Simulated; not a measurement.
# Optical spectrum of InGaSeS (model structure), level by level

Aim: to see which settings the spectrum of InGaSeS (model structure) depends on, and what each costs. The cell was made here by substitution or stacking, whether or not such a phase is known.

Method: DFT, PBE, plane-wave PAW, default files, scalar-relativistic, independent-particle optical response without local fields.

### Step 1. The starting structure

The cell holds 4 atoms: 1 In, 1 Se, 1 Ga and 1 S. Cell: a = 3.870 Å, b = 3.870 Å, c = 33.588 Å, α = 90.0°, β = 90.0°, γ = 120.0°. The Ga of the upper face replaced by In in a single layer of Ga2SeS. Vacuum lies along c. The height across the vacuum is the one that the program set for its solve, not the one typed.

### Step 2. Relaxation

Spectra hang on bond lengths, so the cell is first brought to its minimum.

This step: DFT, PBE, plane-wave PAW, default files, scalar-relativistic, relaxation.

input.yaml

```yaml
crystal:
  lattice:
    - [3.87024266, 0.0, 0.0]
    - [-1.93512133, 3.35172847, 0.0]
    - [0.0, 0.0, 20.71316188]
  atoms:
    - { symbol: In, position: [0.66666667, 0.33333333, 0.56640308] }
    - { symbol: Se, position: [0.0, 0.0, 0.38186133] }
    - { symbol: Ga, position: [0.66666667, 0.33333333, 0.44242972] }
    - { symbol: S, position: [0.0, 0.0, 0.61813867] }
  periodic: [true, true, false]
kpoints:
  mp_grid: { grid: [8, 8, 1] }
scf:
  occupations: { method: fermi_dirac, width: 0.05 }
hamiltonian:
  xc: pbe
  pseudopotentials: { kind: paw }
output:
  forces: true
  stress: true
relax:
  f_tol: 0.02
  max_steps: 50
  cell: {}
```

Launch:

```sh
> dft run input.yaml --threads 4 --pin off --max-ram 8192MiB --backend cpu --events-out ev --progress --plain --runs-dir out
```

Numbers of over 12 decimals in the logs are rounded to 6 here.

Output:

```text
[...]
cell:  # Å, volume = 435.1217 Å³
    - [3.867651, 0, 0]
    - [-1.933826, 3.349484, 0]
    - [0, 0, 33.588102]
  atoms:
    - { symbol: In, position: [0.666667, 0.333333, 0.348851] }
    - { symbol: Se, position: [4.619372715448512e-17, 3.7007434223103615e-17, 0.235419] }
    - { symbol: Ga, position: [0.666667, 0.333333, 0.269869] }
    - { symbol: S, position: [4.960983444824679e-17, 3.7007434223103615e-17, 0.384672] }
[key lines of the parts left out:]
SCF converged after 8 iterations
Free energy (F): -15754.217646 eV
Fermi energy:    -5.211125 eV
P = ½ c Tr σ = -0.0485 N/m
```

The job ended after 13 s (4 threads of Intel Xeon Platinum 8488C (Sapphire Rapids), shared host; peak memory 0.83 GiB; 49 s of CPU time).

With the open boundary the program solves in a cell lengthened to 33.6 Å along the normal; volumes below are of that cell.

The steps of the relaxation:

| step | energy less that of the first step (eV) | largest force component (eV/Å) | volume (Å³) |
| --- | --- | --- | --- |
| 1 | 0.0000 | 1.2284 | 435.70 |
| 2 | -0.0882 | 0.6547 | 437.50 |
| 3 | -0.1161 | 0.0355 | 435.63 |
| 4 | -0.1163 | 0.0066 | 435.12 |
| 5* | -0.1163 | 0.0065 | 435.12 |

Relaxation steps marked * repeat the geometry before them on a plane-wave basis chosen anew for their cell, so energy and pressure can jump there.

Forces are held to the 6 operations that the run works with; a distortion that breaks them can't arise in this run.

| cell as run | before | after | change |
| --- | --- | --- | --- |
| a (Å) | 3.870 | 3.868 | -0.1 % |
| b (Å) | 3.870 | 3.868 | -0.1 % |

The atoms that moved most (Å, along periodic axes as changes of fractional coordinates times the final cell, across vacuum about the mean position):

| atom | dx | dy | dz | length |
| --- | --- | --- | --- | --- |
| S4 | 0.000 | 0.000 | 0.117 | 0.117 |
| Ga3 | 0.000 | 0.000 | -0.100 | 0.100 |
| In1 | 0.000 | 0.000 | -0.015 | 0.015 |

Final coordinates:

```cif
data_structure
_symmetry_space_group_name_H-M 'P 1'
_symmetry_Int_Tables_number 1
_cell_length_a 3.8677
_cell_length_b 3.8677
_cell_length_c 33.5881
_cell_angle_alpha 90.000
_cell_angle_beta 90.000
_cell_angle_gamma 120.000
_cell_volume 435.12
loop_
_atom_site_label
_atom_site_type_symbol
_atom_site_fract_x
_atom_site_fract_y
_atom_site_fract_z
_atom_site_occupancy
In1 In 0.66667 0.33333 0.34885 1
Se2 Se 0.00000 0.00000 0.23542 1
Ga3 Ga 0.66667 0.33333 0.26987 1
S4 S 0.00000 0.00000 0.38467 1
```

The relaxation ends with a largest force component of 0.0065 eV/Å.

### Step 3. Spectrum

With the density converged, the vertical transitions are summed over the zone.

This step: DFT, PBE, plane-wave PAW, default files, scalar-relativistic, independent-particle optical response without local fields.

input.yaml

```yaml
crystal:
  lattice:
    - [3.867651437, 0.0, 0.0]
    - [-1.9338257185, 3.3494843974, 0.0]
    - [0.0, 0.0, 33.588101584]
  atoms:
    - { symbol: In, position: [0.6666666667, 0.3333333333, 0.3488505019] }
    - { symbol: Se, position: [0.0, 0.0, 0.2354187809] }
    - { symbol: Ga, position: [0.6666666667, 0.3333333333, 0.269868678] }
    - { symbol: S, position: [0.0, 0.0, 0.3846721241] }
  periodic: [true, true, false]
kpoints:
  mp_grid: { grid: [8, 8, 1] }
scf:
  occupations: { method: fixed }
hamiltonian:
  xc: pbe
  pseudopotentials: { kind: paw }
output:
  optics:
    e_range: [0, 15]
    de: 0.05
    sigma: 0.05
    nscf_kmesh: { grid: [15, 15, 1] }
    bands: { spectra_wanted_up_to: 15 }
```

Output:

```text
[...]
Crystal: 4 atoms, lattice volume = 435.122 Å³
Basis set: ecut = 420 eV, 8597 PW (Γ)
Bands: 29, of which v1, the nominal top of the filled ones, is band 24 counted from 1 (23 counted from 0)
[...]
k-points: 10 of 64 (time reversal used)
[...]
SCF 1 converged in 13 iterations: F = -15754.217784 eV  dr2 = 4.46e-12
[...]
SCF converged after 13 iterations
Free energy (F): -15754.217784 eV
[...]
Fermi energy:    -6.093723 eV
[...]
(head of the table of spectra)
# eps_inf(xx yy zz) = 2.740183 2.740183 2.660917
# eps_inf_bands = all
# eps_inf_summed_bands(xx yy zz) = 2.718651 2.718651 2.639272
# eps_inf_completed(xx yy zz) = 2.740183 2.740183 2.660917
# k_sum = mesh_cells
# eps2_relative_error = 0.0005
# eps_inf_relative_error = 0.0041
# f_sum_n_eff(xx yy zz) = 20.578661 20.578661 20.514038 of n_electrons = 48.000000
# f_sum_n_eff_momentum_only(xx yy zz) = 19.753997 19.753997 19.659552
# n_bands = 96
# n_bands_set_by = photon_energy
# valid_up_to_ev = 21.441823
# evaluated_top_ev = 70.600000
# all_electron_strengths = true
# band_completion = completed
# lanczos_steps = 6
# wanted_up_to_ev = 15.000000
# change_inside_cells = 0.0001 (estimated)
```

Run time: 73 s. Hardware: 4 threads; peak memory 1.7 GiB.

Numbers from this step:

| Item | Value |
| --- | --- |
| static polarisability along x | 4.651 Å |
| onset (0.5 % absorbance, or the direct gap if higher) | 2.224 eV |
| strongest absorbance peak | 4.653 eV |
| peak absorbance | 29.53 % |
| least direct gap on the mesh | 1.729 eV |
| bands summed | 96 |
| spectra valid up to | 21.44 eV |
| program's estimate of the k-sum error in Im epsilon | 0.05 % |
| electrons in the f-sum | 20.58 |

The absorbance of the free sheet, E ∥ x or y has structure finer than the step of the table below, so its rows give means over 0.5 eV, whole bins alone (the curve runs from 0 to 15 eV). Peaks (eV: height): 3.85: 23.9, 4.65: 29.5, 6.40: 20.3, 6.65: 19.7.

Absorbance of the free sheet, E ∥ x or y against photon energy; means over each step:

| photon energy (eV) | absorbance of the free sheet, E ∥ x or y (%) |
| --- | --- |
| 1.5 | 5.5e-4 |
| 2.0 | 0.0663 |
| 2.5 | 3.06 |
| 3.0 | 4.86 |
| 3.5 | 8.75 |
| 4.0 | 20.5 |
| 4.5 | 23.6 |
| 5.0 | 17.9 |
| 5.5 | 16.0 |
| 6.0 | 13.5 |
| 6.5 | 18.1 |
| 7.0 | 15.8 |
| 7.5 | 11.7 |
| 8.0 | 9.25 |
| 8.5 | 7.56 |
| 9.0 | 6.82 |
| 9.5 | 7.47 |
| 10.0 | 7.37 |
| 10.5 | 5.66 |
| 11.0 | 4.69 |
| 11.5 | 4.34 |
| 12.0 | 3.55 |
| 12.5 | 2.75 |
| 13.0 | 2.65 |
| 13.5 | 2.67 |
| 14.0 | 2.82 |
| 14.5 | 3.08 |

### Step 4. Spin-orbit coupling

Does spin-orbit coupling matter here? It needs spinor wave functions, so it costs several times more.

This step: DFT, PBE, plane-wave PAW, default files, with spin-orbit coupling, independent-particle optical response without local fields.

Edit input.yaml of step 3 so:

```diff
@@ -17,3 +17,6 @@
   xc: pbe
-  pseudopotentials: { kind: paw }
+  pseudopotentials: { kind: paw_fr }
+magnetization:
+  noncollinear: true
+  spin_orbit: true
 output:
```

Output:

```text
[...]
Crystal: 4 atoms, lattice volume = 435.122 Å³
Basis set: ecut = 420 eV, 8597 PW (Γ)
Bands: 58, of which v1, the nominal top of the filled ones, is band 48 counted from 1 (47 counted from 0)
[...]
k-points: 10 of 64 (time reversal used)
[...]
SCF 1 converged in 16 iterations: F = -15756.388661 eV  dr2 = 7.04e-12
[...]
SCF converged after 16 iterations
Magnetization: |M| = 0.0000 μB,  M = (+0.0000, +0.0000, +0.0000) μB
[...]
Free energy (F): -15756.388661 eV
[...]
Fermi energy:    -6.066405 eV
[...]
(head of the table of spectra)
# eps_inf(xx yy zz) = 2.745352 2.745352 2.658950
# eps_inf_bands = all
# eps_inf_summed_bands(xx yy zz) = 2.723799 2.723799 2.637295
# eps_inf_completed(xx yy zz) = 2.745352 2.745352 2.658950
# k_sum = mesh_cells
# eps2_relative_error = 0.0015
# eps_inf_relative_error = 0.0041
# f_sum_n_eff(xx yy zz) = 20.577191 20.577191 20.513011 of n_electrons = 48.000000
# f_sum_n_eff_momentum_only(xx yy zz) = 19.753271 19.753271 19.658314
# n_bands = 192
# n_bands_set_by = photon_energy
# valid_up_to_ev = 21.440377
# evaluated_top_ev = 71.100000
# all_electron_strengths = true
# band_completion = completed
# lanczos_steps = 6
# wanted_up_to_ev = 15.000000
# change_inside_cells = 0.0001 (estimated)
```

Run time: 9 min. Hardware: 4 threads; peak memory 4.7 GiB; 31 min of CPU time.

Numbers from this step:

- static polarisability along x: 4.665 Å
- onset (0.5 % absorbance, or the direct gap if higher): 2.118 eV
- strongest absorbance peak: 4.634 eV
- peak absorbance: 28.69 %
- least direct gap on the mesh: 1.711 eV
- bands summed: 192
- program's estimate of the k-sum error in Im epsilon: 0.15 %

The absorbance of the free sheet has structure finer than the step of the table below, so its rows give means over 0.25 eV, whole bins alone (the curve runs from 0 to 15 eV). Peaks (eV: height): base run 3.850: 23.9, 4.650: 29.5, 6.400: 20.3, 6.650: 19.7; spin-orbit coupling 3.850: 23.7, 4.650: 28.5, 6.450: 19.9.

The runs together. Absorbance of the free sheet against photon energy; means over each step:

| photon energy (eV) | base run (%) | spin-orbit coupling (%) |
| --- | --- | --- |
| 1.50 | 0 | 2.9e-4 |
| 1.75 | 0.00836 | 0.0680 |
| 2.00 | 0.0102 | 0.151 |
| 2.25 | 1.20 | 1.26 |
| 2.50 | 2.77 | 2.65 |
| 2.75 | 4.76 | 4.85 |
| 3.00 | 4.77 | 4.82 |
| 3.25 | 5.72 | 5.84 |
| 3.50 | 8.38 | 8.52 |
| 3.75 | 16.7 | 16.9 |
| 4.00 | 20.7 | 20.0 |
| 4.25 | 19.5 | 19.6 |
| 4.50 | 23.5 | 23.8 |
| 4.75 | 24.1 | 23.9 |
| 5.00 | 17.4 | 17.4 |
| 5.25 | 16.3 | 17.1 |
| 5.50 | 16.6 | 15.9 |
| 5.75 | 12.8 | 12.4 |
| 6.00 | 13.5 | 13.9 |
| 6.25 | 16.3 | 16.2 |
| 6.50 | 18.3 | 18.4 |
| 6.75 | 18.3 | 18.5 |
| 7.00 | 15.1 | 15.1 |
| 7.25 | 14.0 | 12.7 |
| 7.50 | 11.7 | 12.0 |
| 7.75 | 9.83 | 10.1 |
| 8.00 | 9.46 | 9.45 |
| 8.25 | 8.75 | 8.86 |
| 8.50 | 7.55 | 7.62 |
| 8.75 | 7.00 | 7.07 |
| 9.00 | 6.64 | 6.63 |
| 9.25 | 6.59 | 6.68 |
| 9.50 | 8.33 | 8.12 |
| 9.75 | 6.71 | 6.88 |
| 10.00 | 7.81 | 7.78 |
| 10.25 | 6.59 | 6.57 |
| 10.50 | 5.64 | 5.63 |
| 10.75 | 4.91 | 4.92 |
| 11.00 | 4.68 | 4.71 |
| 11.25 | 4.74 | 4.76 |
| 11.50 | 4.27 | 4.30 |
| 11.75 | 3.76 | 3.75 |
| 12.00 | 3.73 | 3.69 |
| 12.25 | 3.06 | 3.09 |
| 12.50 | 2.73 | 2.77 |
| 12.75 | 2.72 | 2.72 |
| 13.00 | 2.63 | 2.64 |
| 13.25 | 2.64 | 2.65 |
| 13.50 | 2.64 | 2.66 |
| 13.75 | 2.69 | 2.70 |
| 14.00 | 2.87 | 2.88 |
| 14.25 | 3.06 | 3.08 |
| 14.50 | 3.26 | 3.26 |
| 14.75 | 2.61 | 2.62 |

The static polarisability goes from 4.65 to 4.67 Å, the least direct gap goes from 1.73 to 1.71 eV, the onset goes from 2.22 to 2.12 eV and the strongest peak goes from 4.65 to 4.63 eV, at 7.3 times the base run's time.

### Step 5. Hybrid HSE06

A hybrid functional mixes in exact exchange, which opens the gap towards quasiparticle values at a higher cost.

This step: DFT, HSE06, plane-wave PAW, default files, scalar-relativistic, independent-particle optical response without local fields.

Edit input.yaml of step 4 so:

```diff
@@ -12,11 +12,9 @@
 kpoints:
-  mp_grid: { grid: [8, 8, 1] }
+  mp_grid: { grid: [5, 5, 1] }
 scf:
   occupations: { method: fixed }
+  n_extra_bands: 18
 hamiltonian:
-  xc: pbe
-  pseudopotentials: { kind: paw_fr }
-magnetization:
-  noncollinear: true
-  spin_orbit: true
+  xc: hse06
+  pseudopotentials: { kind: paw }
 output:
@@ -25,4 +23,4 @@
     de: 0.05
-    sigma: 0.05
-    nscf_kmesh: { grid: [15, 15, 1] }
-    bands: { spectra_wanted_up_to: 15 }
+    sigma: 0.15
+    nscf_kmesh: { grid: [9, 9, 1] }
+    bands: scf
```

Output:

```text
scf.n_extra_bands = 18 over 24 filled bands (N_el = 48.0): the run solves 42 bands
Engine: dft, x86_64-unknown-linux-gnu
Pseudopotentials: kind: paw
Pseudopotential: In, paw, valence charge 13, recommended cutoff 420 eV (normal), In.paw
Pseudopotential: Se, paw, valence charge 16, recommended cutoff 420 eV (normal), Se.paw
Pseudopotential: Ga, paw, valence charge 13, recommended cutoff 420 eV (normal), Ga.paw
Pseudopotential: S, paw, valence charge 6, recommended cutoff 420 eV (normal), S.paw
Functional definition: HSE06
  parameter a = 0.25
  parameter omega = 0.11/bohr
  exchange = pbe_x - a*pbe_x_sr(omega) + a*exact_x_sr(omega)
  correlation = pbe_c
davidson cushion auto → on  (no smearing: the cushion is to keep the highest requested band from converging to the state above it; pin scf.eigensolver.cushion to override)
Crystal: 4 atoms, lattice volume = 435.122 Å³
Basis set: ecut = 420 eV, 8597 PW (Γ)
Bands: 42, of which v1, the nominal top of the filled ones, is band 24 counted from 1 (23 counted from 0)
Symmetry: 6 space group operations
Space group: P3m1 (ITA 156), of the structure as read, at distance tolerance 7.6e-5 Å
k-points: 5 of 25 (time reversal used)
Non-local potential: In, projectors of the file, l = 0: 2, l = 1: 2, l = 2: 2, l = 3: 2
Non-local potential: Se, projectors of the file, l = 0: 2, l = 1: 2, l = 2: 3, l = 3: 1
Non-local potential: Ga, projectors of the file, l = 0: 2, l = 1: 2, l = 2: 3, l = 3: 1
Non-local potential: S, projectors of the file, l = 0: 2, l = 1: 2, l = 2: 2
PAW form: soft (Blöchl's): semilocal exchange-correlation on the pseudo side does not see the compensation charge
PAW frozen core: In, regenerated for the run's functional, and the local potential with it (the file was generated under x = pbe(κ = 0.804, μ = 0.219515), c = pbe(β = 0.066725))
PAW frozen core: Se, regenerated for the run's functional, and the local potential with it (the file was generated under x = pbe(κ = 0.804, μ = 0.219515), c = pbe(β = 0.066725))
PAW frozen core: Ga, regenerated for the run's functional, and the local potential with it (the file was generated under x = pbe(κ = 0.804, μ = 0.219515), c = pbe(β = 0.066725))
PAW frozen core: S, regenerated for the run's functional, and the local potential with it (the file was generated under x = pbe(κ = 0.804, μ = 0.219515), c = pbe(β = 0.066725))
PAW one-centre angular grid: In, 590 points (default); XC on 64 Gauss nodes
PAW one-centre angular grid: Se, 590 points (default); XC on 64 Gauss nodes
PAW one-centre angular grid: Ga, 590 points (default); XC on 64 Gauss nodes
PAW one-centre angular grid: S, 110 points (default); XC on 64 Gauss nodes
Initial density: superposition of atomic densities (neutral atoms: chi_scale 0, normalization atom), corrected by the library's trained network
[...]
SCF iter   4: F=—  HF=-15760.759506 eV  |F-HF|=—  |Δ(HF+E_count)|=  4.71e-10  Δρ=1.18e-7  dr2=1.16e-10  ethr=1.70e-12 (applied; sched 1.00e-12)  ⟨swp⟩=6.0  Hψ=621  notcnv=0
SCF iter   5: F=-15760.759506 eV  HF=-15760.759506 eV  |F-HF|=7.28e-11  |Δ(HF+E_count)|=  8.37e-11  Δρ=1.88e-8  dr2=5.95e-12  ethr=1.23e-12 (applied; sched 1.00e-12)  ⟨swp⟩=2.8  Hψ=476  notcnv=0
SCF 4 converged in 5 iterations: F = -15760.759506 eV  dr2 = 5.95e-12
hybrid outer 3: dexx = +4.188e-10 eV, tail = 2.25e-11 eV, Δε = 8.37e-5 eV (about 3.76e-6 eV left of the loop's levels)
NSCF: frozen V_eff on 12 k-points
Exchange-term sweep: 0 of 12 (spin, k) points
Exchange-term sweep: 1 of 12 (spin, k) points
WARN: the run was ended behind the SCF: a stop after 1 completed exchange-term sweep (spin, k) points. The result of record stands; what else was asked for is given out only as far as it was finished by then, or is formed of that. The run will not end as completed
hybrid SCF converged: 3 outer / 18 inner (+5 warm-up), last move |dexx| = 4.19e-10 eV, tail = 2.25e-11 eV
Stability not checked: this state was not tested for a lower state beside it, because the functional holds exact exchange (a hybrid, or Hartree-Fock), whose exchange loop this test does not read (fock_operator; see scf.lower_state_search)
Free energy (F): -15760.759506 eV
Frozen-core exchange: fock
Harris-Foulkes:  -15760.759506 eV  (|F-HF|=7.28e-11)
Internal energy: -15760.759506 eV  (E = F + TS)
E sigma→0 (E₀):  -15760.759506 eV
Fermi energy:    -6.679232 eV
--- Per-component energies (eV) ---
  E_band       = -1240.471381
  E_kinetic    = 579.590967
  E_local      = -105513.937889  (includes V_loc(G=0)·N_el)
  E_nonlocal   = 226.263744
  E_hartree    = 52215.166883
  E_xc         = -386.354804
  E_vxc        = -272.400885  (∫ρ·V_xc dr)
  E_exx        = -159.742012  (= α·E_x^exact, valence–valence)
  E_paw        = -8601.651350  (= ΣΔE_a)
  E_vpaw       = -370.836583  (= ΣTr[D̂ρ^β])
  E_aug_tail   = -0.000676  (compensation charges beyond the density's cutoff)
  E_ewald      = 45880.446483
  E_core_change = -0.540854  (= ΣΔE_core)
  E_smearing   = -0.000000  (= −TS)
  E_closure    = 0.000000  (closes the sum)
  Σ components = -15760.759506   (vs F -15760.759506, Δ=-5.46e-12)
--- Band table (eV; the first three rows and the last of 5) ---
  k-point 0: bands = [... 20 lower, -7.5405, -7.3416, -7.3416, -6.7250, -4.1544, -2.7864, -0.7782, -0.7782, ... 10 higher]
  k-point 1: bands = [... 20 lower, -8.7143, -7.9718, -7.8167, -6.6792, -3.1043, -2.3646, -0.9348, -0.4404, ... 10 higher]
  k-point 2: bands = [... 20 lower, -8.6286, -8.5929, -8.3984, -7.4248, -3.6789, -3.1317, -1.3245, -0.9177, ... 10 higher]
  k-point 4: bands = [... 20 lower, -9.6188, -9.0098, -8.3316, -7.7808, -3.1692, -2.6255, -1.3131, -0.4466, ... 10 higher]
  the weakly bound empty levels are not read free of the cell's end (exact_exchange)
  guard bands above this table: 4 of the run's 42 bands. The solve was not asked for them (output.publish_guard_bands: true or output.eigenvalues: true publishes all)
Error: SIGTERM received: cancelled by the caller after 1 completed exchange-term sweep (spin, k) points, in an analysis behind the self-consistent cycle: that cycle's result was reported, and what else the deck asks for behind it is given out only as far as it was finished by then, or is formed of that: a new run makes the rest, from the state that this one saved, where it saved one
```

The job ended after 18 min (4 threads; peak memory 5.3 GiB).

The run was cut off at the time limit after its SCF cycle had converged; no result of it is taken.

The program's message: “Error: SIGTERM received: cancelled by the caller after 1 completed exchange-term sweep (spin, k) points, in an analysis behind the self-consistent cycle: that cycle's result was reported, and what els …”

### Step 6. Another setting tried

In this try the input is made faulty on purpose, to show what that does.

This step: DFT, PBE, plane-wave PAW, default files, scalar-relativistic, independent-particle optical response without local fields.

Edit input.yaml of step 5 so:

```diff
@@ -12,8 +12,8 @@
 kpoints:
-  mp_grid: { grid: [5, 5, 1] }
+  mp_grid: { grid: [8, 8, 1] }
 scf:
   occupations: { method: fixed }
-  n_extra_bands: 18
+  max_iter: 60
 hamiltonian:
-  xc: hse06
+  xc: pbe
   pseudopotentials: { kind: paw }
@@ -21,6 +21,6 @@
   optics:
-    e_range: [0, 15]
+    e_range: [20, 0]
     de: 0.05
-    sigma: 0.15
-    nscf_kmesh: { grid: [9, 9, 1] }
-    bands: scf
+    sigma: 0.05
+    nscf_kmesh: { grid: [15, 15, 1] }
+    bands: { spectra_wanted_up_to: 15 }
```

Output:

```text
Error: invalid value for `output.optics.e_range`: [20, 0] eV must be finite with min < max
```

Elapsed: 0.06 s, on 4 threads; peak memory 0.11 GiB.

The run ended with an error.

The program's message: “Error: invalid value for `output.optics.e_range`: [20, 0] eV must be finite with min < max”

The change that led to it: output.optics.e_range = [20, 0].

The cure is to go back to the base run's input.

(Continued in part 2 of 2.)

[Logs are printed without paths, hosts, clocks, repeated set-up lines and the standing remarks that a program may print on its own settings, such as how far it seeks lower states.]

[Hosts, paths, dates, database ids (printed as entryN), source tags and the programs' standing remarks are cut or masked in the printed files.]
